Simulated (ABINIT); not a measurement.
**CsI (Pm-3m): G0W0 in ABINIT against the k mesh**

Aim: move the k mesh of a G0W0 run on CsI (Pm-3m) over a wide range.

Calculated with ABINIT 10.8.3; PBE and many-body steps on it, plane waves.

Most raw output is cut from this account.

## 1. Set-up

Symmetry: Pm-3m, No. 221, cubic system. Conventional cell: a = 4.567 Å, b = 4.567 Å, c = 4.567 Å, α = 90.00°, β = 90.00°, γ = 90.00°. Nearest to Cs lie 8 I at 3.95 Å. I has 8 Cs at 3.95 Å nearest. Farther neighbours and most contacts between anions are not listed.

The cell and positions come from the Crystallography Open Database and are kept as given unless a step says otherwise. Spin-orbit coupling is left out unless a step names it.

## 2. Empty states on the mesh, 4×4×4 mesh, 489 bands

This step: ABINIT 10.8.3; DFT, PBE, plane waves, norm-conserving pseudopotentials.

The sums over transitions need many empty states on a uniform mesh; this step solves for them.

File run.abi:

```
acell 3*1.0 Angstrom
rprim 
  4.566700000000 0.000000000000 0.000000000000
  0.000000000000 4.566700000000 0.000000000000
  0.000000000000 0.000000000000 4.566700000000
ntypat 2
znucl 55 53
natom 2
typat 1 2
xred 
  0.000000000000 0.000000000000 0.000000000000
  0.500000000000 0.500000000000 0.500000000000
pp_dirpath "pseudos"
pseudos "Cs.upf, I.upf"
ecut 31
ngkpt 4 4 4
nshiftk 1
shiftk 0 0 0
kptopt 1
chksymbreak 0
iscf -2
irdden 1
istwfk *1
nband 489
nbdbuf 44
tolwfr 1e-09
nstep 60
prtvol 0
indata_prefix "in"
outdata_prefix "out"
tmpdata_prefix "tmp"
```

Command:

```console
$ OMP_NUM_THREADS=1 mpirun -n 4 abinit run.abi > log
```

Run time: 9.6 min. Hardware: 4 MPI ranks of Intel Xeon Platinum 8488C (Sapphire Rapids), shared host; peak memory 0.75 GiB.

Numbers from this step:

```yaml
gap: 3.883 eV
k_of_the_valence_top: 0.5, 0.5, 0
k_of_the_conduction_bottom: 0, 0, 0
least_direct_gap: 3.969 eV
k_points_computed: 10
lowest_point_of_the_top_converged_band_above_the_valence_top: 148.7233 eV
```

On this mesh the gap is 3.883 eV.

The density comes from a self-consistent run that is not shown.

## 3. Empty states on the mesh, 2×2×2 mesh, 128 bands

Changes to run.abi since step 2:

```diff
@@ -15,3 +15,3 @@
 ecut 31
-ngkpt 4 4 4
+ngkpt 2 2 2
 nshiftk 1
@@ -23,4 +23,4 @@
 istwfk *1
-nband 489
-nbdbuf 44
+nband 128
+nbdbuf 10
 tolwfr 1e-09
```

It took 27 s on 4 MPI ranks; peak memory 0.37 GiB.

Numbers from this step:

* gap: 3.883 eV
* k of the valence top: 0.5, 0.5, 0
* k of the conduction bottom: 0, 0, 0
* least direct gap: 3.969 eV
* k points computed: 4
* lowest point of the top converged band, above the valence top: 56.5047 eV

On this mesh the gap is 3.883 eV.

## 4. Empty states on the mesh, 6×6×6 mesh, 128 bands

Changes to run.abi since step 3:

```diff
@@ -15,3 +15,3 @@
 ecut 31
-ngkpt 2 2 2
+ngkpt 6 6 6
 nshiftk 1
```

Run time: 1.8 min. Hardware: 4 MPI ranks; peak memory 0.54 GiB; 7.2 min of CPU time.

This step gave:

* gap: 3.883 eV
* k of the valence top: 0.5, 0.5, 0
* k of the conduction bottom: 0, 0, 0
* least direct gap: 3.969 eV
* k points computed: 20
* lowest point of the top converged band, above the valence top: 56.5047 eV

On this mesh the gap is 3.883 eV.

## 5. Screening, 2×2×2 mesh, 118 bands, screening to 130.6 eV

The RPA dielectric matrix is built and inverted for each q.

This step: RPA screening on PBE, plane waves, norm-conserving pseudopotentials.

Changes to run.abi since step 4:

```diff
@@ -15,3 +15,3 @@
 ecut 31
-ngkpt 6 6 6
+ngkpt 2 2 2
 nshiftk 1
@@ -20,10 +20,11 @@
 chksymbreak 0
-iscf -2
-irdden 1
 istwfk *1
-nband 128
-nbdbuf 10
-tolwfr 1e-09
-nstep 60
-prtvol 0
+occopt 1
+irdwfk 1
+optdriver 3
+nband 118
+ecuteps 4.8
+inclvkb 2
+awtr 1
+symchi 1
 indata_prefix "in"
```

Run time: 7.2 s. Hardware: 4 MPI ranks; peak memory 0.78 GiB.

Numbers from this step:

| Property | Result |
| --- | --- |
| ε∞ with local fields, on this mesh, along the program's q direction | 3.985 |
| the same without local fields | 4.771 |
| plasma frequency | 15.22 eV |
| plane waves in the screening matrix | 341 |

Local fields lower ε∞ by 16 %. On a Γ-centred mesh this coarse the value itself is usually too large, while a short band sum pulls it down.

## 6. 2×2×2

This step: G0W0 on PBE, plane waves, norm-conserving pseudopotentials.

Changes to run.abi since step 5:

```diff
@@ -23,8 +23,17 @@
 irdwfk 1
-optdriver 3
+optdriver 4
 nband 118
+gwcalctyp 0
+ecutsigx 31
+symsigma 1
+nkptgw 2
+kptgw 
+  0.5000000000 0.5000000000 0.0000000000
+  0.0000000000 0.0000000000 0.0000000000
+bdgw 
+  6 10
+  6 11
 ecuteps 4.8
-inclvkb 2
-awtr 1
-symchi 1
+irdscr 1
+ppmodel 1
 indata_prefix "in"
```

Wall time 10 s (4 MPI ranks); peak memory 0.84 GiB; 40 s of CPU time.

This step gave:

```yaml
g0w0_gap_on_the_points_computed: 5.416 eV
starting_gap_on_the_mesh: 3.883 eV
k_of_the_valence_top: 0.5, 0.5, 0
k_of_the_conduction_bottom: 0, 0, 0
z_at_the_valence_top: 0.799
z_at_the_conduction_bottom: 0.838
least_direct_g0w0_gap_on_the_computed_points: 5.506 eV
```

## 7. Screening, 4×4×4 mesh, 118 bands, screening to 130.6 eV

This step: RPA screening on PBE, plane waves, norm-conserving pseudopotentials.

Changes to run.abi since step 6:

```diff
@@ -15,3 +15,3 @@
 ecut 31
-ngkpt 2 2 2
+ngkpt 4 4 4
 nshiftk 1
@@ -23,17 +23,8 @@
 irdwfk 1
-optdriver 4
+optdriver 3
 nband 118
-gwcalctyp 0
-ecutsigx 31
-symsigma 1
-nkptgw 2
-kptgw 
-  0.5000000000 0.5000000000 0.0000000000
-  0.0000000000 0.0000000000 0.0000000000
-bdgw 
-  6 10
-  6 11
 ecuteps 4.8
-irdscr 1
-ppmodel 1
+inclvkb 2
+awtr 1
+symchi 1
 indata_prefix "in"
```

Wall time 38 s (4 MPI ranks); peak memory 1.3 GiB.

Numbers from this step:

* ε∞ with local fields, on this mesh, along the program's q direction: 3.123
* the same without local fields: 3.802
* plasma frequency: 15.22 eV
* plane waves in the screening matrix: 341

## 8. 4×4×4

The self-energy is evaluated for the states that the input lists, and the levels follow from it, in one-shot runs by the linearised quasiparticle equation.

This step: G0W0 on PBE, plane waves, norm-conserving pseudopotentials.

Changes to run.abi since step 7:

```diff
@@ -23,8 +23,17 @@
 irdwfk 1
-optdriver 3
+optdriver 4
 nband 118
+gwcalctyp 0
+ecutsigx 31
+symsigma 1
+nkptgw 2
+kptgw 
+  0.5000000000 0.5000000000 0.0000000000
+  0.0000000000 0.0000000000 0.0000000000
+bdgw 
+  6 10
+  6 11
 ecuteps 4.8
-inclvkb 2
-awtr 1
-symchi 1
+irdscr 1
+ppmodel 1
 indata_prefix "in"
```

Run time: 23 s. Hardware: 4 MPI ranks; peak memory 1.4 GiB; 92 s of CPU time.

Numbers from this step:

* G0W0 gap on the points computed: 5.596 eV
* starting gap on the mesh: 3.883 eV
* k of the valence top: 0.5, 0.5, 0
* k of the conduction bottom: 0, 0, 0
* Z at the valence top: 0.802
* Z at the conduction bottom: 0.845
* least direct G0W0 gap on the computed points: 5.694 eV

The gap on the mesh goes from 3.88 eV to 5.60 eV, a correction of +1.71 eV.

## 9. Screening, 6×6×6 mesh, 118 bands, screening to 130.6 eV

This step: RPA screening on PBE, plane waves, norm-conserving pseudopotentials.

Changes to run.abi since step 8:

```diff
@@ -15,3 +15,3 @@
 ecut 31
-ngkpt 4 4 4
+ngkpt 6 6 6
 nshiftk 1
@@ -23,17 +23,8 @@
 irdwfk 1
-optdriver 4
+optdriver 3
 nband 118
-gwcalctyp 0
-ecutsigx 31
-symsigma 1
-nkptgw 2
-kptgw 
-  0.5000000000 0.5000000000 0.0000000000
-  0.0000000000 0.0000000000 0.0000000000
-bdgw 
-  6 10
-  6 11
 ecuteps 4.8
-irdscr 1
-ppmodel 1
+inclvkb 2
+awtr 1
+symchi 1
 indata_prefix "in"
```

It took 3.7 min on 4 MPI ranks; peak memory 2.3 GiB.

Numbers from this step:

```
ε∞ with local fields, on this mesh, along the program's q direction : 3.067
the same without local fields                                       : 3.743
plasma frequency                                                    : 15.22 eV
plane waves in the screening matrix                                 : 341
```

## 10. 6×6×6

This step: G0W0 on PBE, plane waves, norm-conserving pseudopotentials.

Changes to run.abi since step 9:

```diff
@@ -23,8 +23,17 @@
 irdwfk 1
-optdriver 3
+optdriver 4
 nband 118
+gwcalctyp 0
+ecutsigx 31
+symsigma 1
+nkptgw 2
+kptgw 
+  0.5000000000 0.5000000000 0.0000000000
+  0.0000000000 0.0000000000 0.0000000000
+bdgw 
+  6 10
+  6 11
 ecuteps 4.8
-inclvkb 2
-awtr 1
-symchi 1
+irdscr 1
+ppmodel 1
 indata_prefix "in"
```

It took 47 s on 4 MPI ranks; peak memory 2.6 GiB.

Numbers from this step:

| Item | Value |
| --- | --- |
| G0W0 gap on the points computed | 5.599 eV |
| starting gap on the mesh | 3.883 eV |
| k of the valence top | 0.5, 0.5, 0 |
| k of the conduction bottom | 0, 0, 0 |
| least direct G0W0 gap on the computed points | 5.696 eV |

Against the run before, the gap moves by +0.003 eV.

## 11. The runs together

Times are wall times on 4 MPI ranks of Intel Xeon Platinum 8488C (Sapphire Rapids), shared host, good to a factor of about two. A run's time includes the screening step that it read.

```csv
run,mesh,bands,screening cutoff (eV),DFT gap (eV),gap on the mesh (eV),direct (eV),ε∞ used,time
2×2×2,2×2×2,118,130.6,3.883,5.416,5.506,3.98,17 s
4×4×4,4×4×4,118,130.6,3.883,5.596,5.694,3.12,61 s
6×6×6,6×6×6,118,130.6,3.883,5.599,5.696,3.07,4.5 min
```

## 12. Results

```yaml
2x2x2: 5.416 eV
4x4x4: 5.596 eV
6x6x6: 5.599 eV
known_limits: not at the basis limit; no spin-orbit coupling; coarse k mesh
```

What this shows: The setting moved: k mesh. From 2×2×2 to 6×6×6 the gap moves by +0.18 eV, for 15 times the time. It holds to 0.03 eV from 4×4×4 on. Bands and screening cutoff are coupled, so a series along one setting does not show full convergence. Bands and cutoff are finite, so the gap is not at the basis limit. The miss can reach some tenths of an eV and take either sign; the mesh is an error of its own. In the G0W0 runs levels were corrected at 2 k points alone, so a gap called «on the mesh» is the least over those, and an edge elsewhere would be missed. The 2×2×2 mesh is coarse for this cell, which bears on the long-range parts of exchange and screening. The many-body steps are scalar-relativistic: spin-orbit coupling is not in them.

[Paths, hosts, dates, memory and timing lines, banners, echoed tables and standing remarks are left out of the program output.]

[Logs are printed without paths, hosts, clocks, repeated set-up lines and the standing remarks that a program may print on its own settings, such as how far it seeks lower states.]

[Runs of the session that timed out or met a known fault of the program may be left out.]

[Hosts, paths, dates, database ids (printed as entryN), source tags and the programs' standing remarks are cut or masked in the printed files.]

[G0W0 gaps are taken among the corrected bands and points alone; a level outside them can change the order at an edge.]

[Where the unnamed code stands beside ABINIT at settings called matched, ABINIT's density can come from a denser mesh and the files from another edition; pairs whose starting gaps differed by over 0.03 eV were left out, so agreement reads better than it is.]
